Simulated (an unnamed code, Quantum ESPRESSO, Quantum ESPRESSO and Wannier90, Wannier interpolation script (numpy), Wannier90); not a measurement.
# Spin Hall response of AgAu

How well does AgAu turn a charge current into a spin current?

Program: Quantum ESPRESSO and Wannier90. Level of theory: PBEsol, plane waves, spinors with spin–orbit coupling; Wannier interpolation. Results are calculated unless marked as measured.

### 1. Starting point

Symmetry: R-3m, No. 166, trigonal system. The conventional cell has a = 2.915 Å, b = 2.915 Å, c = 14.192 Å, α = 90.00°, β = 90.00°, γ = 120.00°. Nearest to Ag lie 6 Au at 2.90 Å and 6 Ag at 2.92 Å. Nearest to Au lie 6 Ag at 2.90 Å and 6 Au at 2.92 Å. Farther neighbours are not listed.

As a file:

```cif
data_structure
_symmetry_space_group_name_H-M 'P 1'
_symmetry_Int_Tables_number 1
_cell_length_a 5.0211
_cell_length_b 5.0211
_cell_length_c 5.0211
_cell_angle_alpha 33.751
_cell_angle_beta 33.751
_cell_angle_gamma 33.751
_cell_volume 34.82
loop_
_atom_site_label
_atom_site_type_symbol
_atom_site_fract_x
_atom_site_fract_y
_atom_site_fract_z
_atom_site_occupancy
Ag1 Ag 0.00000 0.00000 0.00000 1
Au2 Au 0.50000 0.50000 0.50000 1
```

The cell is taken from the Materials Project. The cell comes from a database of computed structures and need not be a phase that has been made.

### 2. SCF on spinors

Without spin–orbit coupling the spin Hall conductivity of a non-magnetic crystal vanishes, so the run uses two-component states. It also sets the energy scale for the windows of the Wannier step.

scf.in reads:

```
&control
  calculation = 'scf', prefix = 'w', outdir = './tmp', pseudo_dir = './pseudo'
/
&system
  ibrav = 0, nat = 2, ntyp = 2
  ecutwfc = 84
  occupations = 'smearing', smearing = 'fd', degauss = 0.003675
  nbnd = 55
  noncolin = .true., lspinorb = .true.
/
&electrons
  conv_thr = 1e-09, mixing_beta = 0.4, mixing_mode = 'plain', electron_maxstep = 100
/
CELL_PARAMETERS angstrom
 1.45758787 0.84153875 4.73064108
 -1.45758787 0.84153875 4.73064108
 0.00000000 -1.68307749 4.73064108
ATOMIC_SPECIES
 Ag 1.0 Ag.upf
 Au 1.0 Au.upf
ATOMIC_POSITIONS crystal
 Ag 0.00000000 0.00000000 0.00000000
 Au 0.50000000 0.50000000 0.50000000
K_POINTS automatic
 10 10 10 0 0 0
```

Launch:

```console
$ OMP_NUM_THREADS=1 mpirun -n 2 pw.x -nk 2 -in scf.in > scf.out
```

Log:

```text
[excerpt: banner, timings and solver notes left out]
Program PWSCF v.7.5 starts
     bravais-lattice index     =            0
     lattice parameter (alat)  =       9.4886  a.u.
     unit-cell volume          =     234.9507 (a.u.)^3
     number of atoms/cell      =            2
     number of atomic types    =            2
     number of electrons       =        38.00
     number of Kohn-Sham states=           55
     kinetic-energy cutoff     =      84.0000  Ry
     charge density cutoff     =     336.0000  Ry
     scf convergence threshold =      1.0E-09
     mixing beta               =       0.4000
     number of iterations used =            8  plain     mixing
     Exchange-correlation= PBESOL
                           (   1   4  10   8   0   0   0)
     Non magnetic calculation with spin-orbit
     celldm(1)=   9.488555  celldm(2)=   0.000000  celldm(3)=   0.000000
     celldm(4)=   0.000000  celldm(5)=   0.000000  celldm(6)=   0.000000
     crystal axes: (cart. coord. in units of alat)
               a(1) = (   0.290291   0.167600   0.942147 )
               a(2) = (  -0.290291   0.167600   0.942147 )
               a(3) = (   0.000000  -0.335199   0.942147 )
     reciprocal axes: (cart. coord. in units 2 pi/alat)
               b(1) = (  1.722410  0.994434  0.353802 )
               b(2) = ( -1.722410  0.994434  0.353802 )
               b(3) = (  0.000000 -1.988867  0.353802 )
     PseudoPot. # 1 for Ag read from file:
     ./pseudo/Ag.upf
     Pseudo is Norm-conserving + core correction, Zval = 19.0
     Generated using ONCVPSP code by D. R. Hamann
     PseudoPot. # 2 for Au read from file:
     ./pseudo/Au.upf
     Pseudo is Norm-conserving + core correction, Zval = 19.0
     Generated using ONCVPSP code by D. R. Hamann
     atomic species   valence    mass     pseudopotential
     Ag               19.00     1.00000     Ag( 1.00)
     Au               19.00     1.00000     Au( 1.00)
     12 Sym. Ops., with inversion, found
   Cartesian axes
     site n.     atom                  positions (alat units)
         1        Ag     tau(   1) = (   0.0000000   0.0000000   0.0000000  )
         2        Au     tau(   2) = (   0.0000000   0.0000000   1.4132209  )
     number of k points=   116  Fermi-Dirac smearing, width (Ry)=  0.0037
     Number of k-points >= 100: set verbosity='high' to print them.
     Dense  grid:    24383 G-vectors     FFT dimensions: (  60,  60,  60)
     Estimated max dynamical RAM per process >     415.62 MB
[... cut ...]
     estimated scf accuracy    <       0.00631601 Ry
     iteration #  3     ecut=    84.00 Ry     beta= 0.40
     total energy              =    -605.08889137 Ry
     estimated scf accuracy    <       0.00207934 Ry
     iteration #  4     ecut=    84.00 Ry     beta= 0.40
     total energy              =    -605.08898034 Ry
     estimated scf accuracy    <       0.00056121 Ry
     iteration #  5     ecut=    84.00 Ry     beta= 0.40
     total energy              =    -605.08903923 Ry
     estimated scf accuracy    <       0.00000868 Ry
     iteration #  6     ecut=    84.00 Ry     beta= 0.40
     total energy              =    -605.08904114 Ry
     estimated scf accuracy    <       0.00000082 Ry
     iteration #  7     ecut=    84.00 Ry     beta= 0.40
     total energy              =    -605.08904118 Ry
     estimated scf accuracy    <       0.00000011 Ry
     iteration #  8     ecut=    84.00 Ry     beta= 0.40
     total energy              =    -605.08904120 Ry
     estimated scf accuracy    <          1.5E-09 Ry
     iteration #  9     ecut=    84.00 Ry     beta= 0.40
     End of self-consistent calculation
     Number of k-points >= 100: set verbosity='high' to print the bands.
     the Fermi energy is    18.3172 ev
!    total energy              =    -605.08904120 Ry
     estimated scf accuracy    <          2.5E-10 Ry
     smearing contrib. (-TS)   =      -0.00046634 Ry
     internal energy E=F+TS    =    -605.08857487 Ry
     The total energy is F=E-TS. E is the sum of the following terms:
     one-electron contribution =    -207.26511047 Ry
     hartree contribution      =     124.33845781 Ry
     xc contribution           =     -96.37509220 Ry
     ewald contribution        =    -425.78683001 Ry
     convergence has been achieved in   9 iterations
     XML data file, charge density, pseudopotentials, collected wavefunctions
     Called by init_run:
     Called by electrons:
     Called by c_bands:
     Called by *egterg:
     Called by h_psi:
                                        0.00s GPU  (    1947 calls)
     General routines
     Parallel routines
=------------------------------------------------------------------------------=
   JOB DONE.
=------------------------------------------------------------------------------=
=------------------------------------------------------------------------------=
   JOB DONE.
=------------------------------------------------------------------------------=
```

The job ended after 20 min (2 MPI ranks of Arm Neoverse N1, shared host).

Read from the output:

* Fermi energy: 18.32 eV

The run, held to time reversal, converged; its Fermi energy lies at 18.32 eV on this program's zero.

### 3. States along a path

A path that lies mostly off the mesh serves as the test of the interpolation.

bands.in reads:

```
&control
  calculation = 'bands', prefix = 'w', outdir = './tmp', pseudo_dir = './pseudo', verbosity = 'low'
/
&system
  ibrav = 0, nat = 2, ntyp = 2
  ecutwfc = 84
  occupations = 'smearing', smearing = 'fd', degauss = 0.003675
  nbnd = 55
  noncolin = .true., lspinorb = .true.
/
&electrons
  conv_thr = 1e-09, mixing_beta = 0.4, mixing_mode = 'plain', electron_maxstep = 100, diago_full_acc = .true.
/
CELL_PARAMETERS angstrom
 1.45758787 0.84153875 4.73064108
 -1.45758787 0.84153875 4.73064108
 0.00000000 -1.68307749 4.73064108
ATOMIC_SPECIES
 Ag 1.0 Ag.upf
 Au 1.0 Au.upf
ATOMIC_POSITIONS crystal
 Ag 0.00000000 0.00000000 0.00000000
 Au 0.50000000 0.50000000 0.50000000
K_POINTS crystal_b
6
 0.00000000 0.00000000 0.00000000 10
 0.50000000 0.50000000 0.50000000 10
 0.81223651 0.18776349 0.50000000 10
 0.50000000 -0.18776349 0.18776349 10
 0.50000000 -0.00000000 -0.00000000 10
 0.00000000 0.00000000 0.00000000 10
```

Launch:

```console
$ OMP_NUM_THREADS=1 mpirun -n 2 pw.x -nk 2 -in bands.in > bands.out
```

Log:

```text
[excerpt: banner, timings and solver notes left out]
[banner, memory and clock lines left out]
     bravais-lattice index     =            0
     lattice parameter (alat)  =       9.4886  a.u.
     unit-cell volume          =     234.9507 (a.u.)^3
     number of atoms/cell      =            2
     number of atomic types    =            2
     number of electrons       =        38.00
     number of Kohn-Sham states=           55
     kinetic-energy cutoff     =      84.0000  Ry
     charge density cutoff     =     336.0000  Ry
     Exchange-correlation= PBESOL
[...]
-86.9714 -86.9714 -73.3882 -73.3882 -50.6312 -50.6312 -40.4187 -40.4187
   -35.3087 -35.3087 -35.2665 -35.2665 -34.0309 -34.0309 -33.9554 -33.9554
     9.4915   9.4915  11.7235  11.7235  13.1018  13.1018  13.3641  13.3641
    13.4771  13.4771  13.9381  13.9381  14.1419  14.1419  14.9626  14.9626
    15.1882  15.1882  15.8299  15.8299  16.3990  16.3990  17.6579  17.6579
    21.7467  21.7467  32.7118  32.7118  33.6815  33.6815  34.8519  34.8519
    35.9477  35.9477  36.6870  36.6870  37.4463  37.4463  37.6202
     XML data file, pseudopotentials, collected wavefunctions
                                        0.00s GPU  (     900 calls)
                                        0.00s GPU  (     900 calls)
```

Elapsed: 5.1 min, on 2 MPI ranks; 10 min of CPU time.

### 4. States on the Wannier mesh

This interface needs every point of a uniform mesh, without symmetry, and many empty states for the outer window.

nscf.in reads:

```
&control
  calculation = 'nscf', prefix = 'w', outdir = './tmp', pseudo_dir = './pseudo', verbosity = 'low'
/
&system
  ibrav = 0, nat = 2, ntyp = 2
  ecutwfc = 84
  occupations = 'smearing', smearing = 'fd', degauss = 0.003675
  nbnd = 90
  noncolin = .true., lspinorb = .true.
  nosym = .true., noinv = .true.
/
&electrons
  conv_thr = 1e-09, mixing_beta = 0.4, mixing_mode = 'plain', electron_maxstep = 100, diago_full_acc = .true.
/
CELL_PARAMETERS angstrom
 1.45758787 0.84153875 4.73064108
 -1.45758787 0.84153875 4.73064108
 0.00000000 -1.68307749 4.73064108
ATOMIC_SPECIES
 Ag 1.0 Ag.upf
 Au 1.0 Au.upf
ATOMIC_POSITIONS crystal
 Ag 0.00000000 0.00000000 0.00000000
 Au 0.50000000 0.50000000 0.50000000
K_POINTS crystal
216
 0.0000000000 0.0000000000 0.0000000000 0.00462963
 0.0000000000 0.0000000000 0.1666666667 0.00462963
 0.0000000000 0.0000000000 0.3333333333 0.00462963
 ... (the rest of the uniform mesh)
```

Launch:

```console
$ OMP_NUM_THREADS=1 mpirun -n 2 pw.x -nk 2 -in nscf.in > nscf.out
```

Log:

```text
[excerpt: banner, timings and solver notes left out]
[banner, memory and clock lines left out]
     bravais-lattice index     =            0
     lattice parameter (alat)  =       9.4886  a.u.
     unit-cell volume          =     234.9507 (a.u.)^3
     number of atoms/cell      =            2
     number of atomic types    =            2
     number of electrons       =        38.00
     number of Kohn-Sham states=           90
     kinetic-energy cutoff     =      84.0000  Ry
     charge density cutoff     =     336.0000  Ry
[...]
Dense  grid:    24383 G-vectors     FFT dimensions: (  60,  60,  60)
     The potential is recalculated from file :
     ./tmp/w.save/charge-density
     Starting wfcs are   40 randomized atomic wfcs +   50 random wfcs
     Band Structure Calculation
     End of band structure calculation
     Number of k-points >= 100: set verbosity='high' to print the bands.
     the Fermi energy is    18.2446 ev
     (compare with:    18.3172 eV, computed in scf)
     XML data file, pseudopotentials, collected wavefunctions
                                        0.00s GPU  (    3915 calls)
                                        0.00s GPU  (    3915 calls)
```

Run time: 42 min. Hardware: 2 MPI ranks; 85 min of CPU time.

### 5. Overlaps, projections and spin matrices

Overlaps between neighbouring points give spreads and the position operator; the spin matrices serve the spin current.

pw2wan.in reads:

```
&inputpp
  outdir = './tmp', prefix = 'w', seedname = 'w'
  write_mmn = .true., write_amn = .true., write_spn = .true., spn_formatted = .true.
/
```

Launch:

```console
$ OMP_NUM_THREADS=1 mpirun -n 2 pw2wannier90.x -in pw2wan.in > pw2wannier90.out
```

Log:

```text
[excerpt: banner, timings and solver notes left out]
[banner, memory and clock lines left out]
     Reading nscf_save data
     ./tmp/w.save/
     IMPORTANT: XC functional enforced from input :
     Exchange-correlation= PBESOL
                           (   1   4  10   8   0   0   0)
     Any further DFT definition will be discarded
     Please, verify this is what you really want
     Reading collected, re-writing distributed wavefunctions
      Spin CASE ( non-collinear )
  Wannier mode is: standalone
  -----------------
  *** Reading nnkp
  -----------------
[...]
0.000000    0.000000    0.000000  1  1  1    1.000000
[... cut ...]
  *** Compute  A projections
  Number of local k points =      216
  AMN calculated
  ---------------
  *** Compute  M
  ---------------
  Number of local k points =      216
  MMN calculated
  ------------------
  *** Compute  Spin
  ------------------
  Number of local k points =      216
  SPIN calculated
  *** Orbital terms are not computed
  *** SHC terms are not computed
  ----------------
  *** Write bands
  ----------------
  *** Plot info is not printed
  *** Parity info is not printed
  ------------
  *** Stop pp
  ------------
     Internal routines:
     Internal routines:
```

Run time: 7.1 min. Hardware: 2 MPI ranks.

### 6. Wannier90

The subspace is chosen for smoothness across the zone with the frozen states kept; with no localisation steps the functions are the projections of the trial orbitals on that subspace.

w.win reads:

```
num_wann = 36
num_bands = 74
exclude_bands = 1-16
dis_win_max = 57.05
dis_froz_max = 21.32
dis_num_iter = 100
dis_conv_tol = 1e-7
dis_mix_ratio = 0.8
num_iter = 0
conv_tol = 1e-6
conv_window = 4
num_print_cycles = 50
guiding_centres = true
spinors = true
spn_formatted = true
write_u_matrices = true
begin projections
f=0.000000,0.000000,0.000000:s;p;d
f=0.500000,0.500000,0.500000:s;p;d
end projections
begin unit_cell_cart
ang
 1.45758787 0.84153875 4.73064108
 -1.45758787 0.84153875 4.73064108
 0.00000000 -1.68307749 4.73064108
end unit_cell_cart
begin atoms_frac
Ag 0.00000000 0.00000000 0.00000000
Au 0.50000000 0.50000000 0.50000000
end atoms_frac
mp_grid = 6 6 6
begin kpoints
 0.0000000000 0.0000000000 0.0000000000
 0.0000000000 0.0000000000 0.1666666667
 0.0000000000 0.0000000000 0.3333333333
 ... (the rest of the uniform mesh)
end kpoints
```

Launch:

```console
$ OMP_NUM_THREADS=1 mpirun -n 2 wannier90.x w > wannier90.out
```

Log:

```text
[excerpt: banners, tables of k-points and intermediate centres left out]
                                    SYSTEM
                                    ------
                              Lattice Vectors (Ang)
                    a_1     1.457588   0.841539   4.730641
                    a_2    -1.457588   0.841539   4.730641
                    a_3     0.000000  -1.683077   4.730641
                   Unit Cell Volume:      34.81610  (Ang^3)
                        Reciprocal-Space Vectors (Ang^-1)
                    b_1     2.155337   1.244384   0.442730
                    b_2    -2.155337   1.244384   0.442730
                    b_3    -0.000000  -2.488768   0.442730
 *----------------------------------------------------------------------------*
 |   Site       Fractional Coordinate          Cartesian Coordinate (Ang)     |
 +----------------------------------------------------------------------------+
 | ag   1   0.00000   0.00000   0.00000   |    0.00000   0.00000   0.00000    |
 | au   1   0.50000   0.50000   0.50000   |    0.00000   0.00000   7.09596    |
 *----------------------------------------------------------------------------*
                                ------------
                                K-POINT GRID
                                ------------
             Grid size =  6 x  6 x  6      Total points =  216
 *---------------------------------- MAIN ------------------------------------*
 |  Number of Wannier Functions               :                36             |
 |  Number of Objective Wannier Functions     :                36             |
 |  Number of input Bloch states              :                74             |
[... cut ...]
  WF centre and spread    4  (  0.000000, -0.000000,  0.000000 )     2.05651792
  WF centre and spread    5  ( -0.000000,  0.000000, -0.000000 )     1.98623872
  WF centre and spread    6  ( -0.000000,  0.000000,  0.000000 )     1.98623871
  WF centre and spread    7  ( -0.000000,  0.000000, -0.000000 )     1.98623921
  WF centre and spread    8  (  0.000000,  0.000000, -0.000000 )     1.98623921
  WF centre and spread    9  ( -0.000000,  0.000000,  0.000000 )     0.66865587
  WF centre and spread   10  ( -0.000000, -0.000000,  0.000000 )     0.66865587
  WF centre and spread   11  (  0.000000, -0.000000, -0.000000 )     0.67173706
  WF centre and spread   12  (  0.000000, -0.000000,  0.000000 )     0.67173706
  WF centre and spread   13  (  0.000000, -0.000000,  0.000000 )     0.67173706
  WF centre and spread   14  (  0.000000, -0.000000, -0.000000 )     0.67173706
  WF centre and spread   15  ( -0.000000, -0.000000,  0.000000 )     0.66581499
  WF centre and spread   16  ( -0.000000,  0.000000, -0.000000 )     0.66581499
  WF centre and spread   17  ( -0.000000,  0.000000, -0.000000 )     0.66581500
  WF centre and spread   18  (  0.000000,  0.000000, -0.000000 )     0.66581500
  WF centre and spread   19  (  0.000000,  0.000000,  7.095962 )     1.90231226
  WF centre and spread   20  ( -0.000000, -0.000000,  7.095962 )     1.90231226
  WF centre and spread   21  ( -0.000000,  0.000000,  7.095962 )     2.14407000
  WF centre and spread   22  (  0.000000, -0.000000,  7.095962 )     2.14407000
  WF centre and spread   23  ( -0.000000, -0.000000,  7.095962 )     2.03178031
  WF centre and spread   24  ( -0.000000, -0.000000,  7.095962 )     2.03178031
  WF centre and spread   25  ( -0.000000, -0.000000,  7.095962 )     2.03178402
  WF centre and spread   26  ( -0.000000,  0.000000,  7.095962 )     2.03178402
  WF centre and spread   27  (  0.000000,  0.000000,  7.095962 )     0.79853748
  WF centre and spread   28  (  0.000000, -0.000000,  7.095962 )     0.79853748
  WF centre and spread   29  (  0.000000,  0.000000,  7.095962 )     0.81269517
  WF centre and spread   30  ( -0.000000, -0.000000,  7.095962 )     0.81269517
  WF centre and spread   31  (  0.000000, -0.000000,  7.095962 )     0.81269519
  WF centre and spread   32  ( -0.000000, -0.000000,  7.095962 )     0.81269519
  WF centre and spread   33  (  0.000000,  0.000000,  7.095962 )     0.79484913
  WF centre and spread   34  ( -0.000000, -0.000000,  7.095962 )     0.79484913
  WF centre and spread   35  (  0.000000,  0.000000,  7.095962 )     0.79484915
  WF centre and spread   36  ( -0.000000,  0.000000,  7.095962 )     0.79484915
  Sum of centres and spreads (  0.000000,  0.000000,127.727309 )    46.77937935
         Spreads (Ang^2)       Omega I      =    26.903030229
        ================       Omega D      =     0.000928176
                               Omega OD     =    19.875420578
    Final Spread (Ang^2)       Omega Total  =    46.779378983
 Writing checkpoint file w.chk... done
 *---------------------------------------------------------------------------*
 |                               PLOTTING                                    |
 *---------------------------------------------------------------------------*
 *===========================================================================*
 *===========================================================================*
 All done: wannier90 exiting
```

Read from the output:

* gauge-invariant spread: 26.90 Å²
* diagonal spread: 9.28e-4 Å²
* off-diagonal spread: 19.88 Å²
* total spread: 46.78 Å²

(Part 1 of 2 ends here.)

[Logs and program files are shortened in this print: banners, set-up blocks, solver, clock and traceback lines can be left out without a mark of their own.]

[Logs are printed without paths, hosts, clocks, repeated set-up lines and the standing remarks that a program may print on its own settings, such as how far it seeks lower states.]

[Hosts, paths, dates, database ids (printed as entryN), source tags and the programs' standing remarks are cut or masked in the printed files.]

[Where a cell is said to come from a database of computed structures, the database is the Materials Project.]

[Lattice constants of own cells that a recipe calls measured were typed without a cited source.]
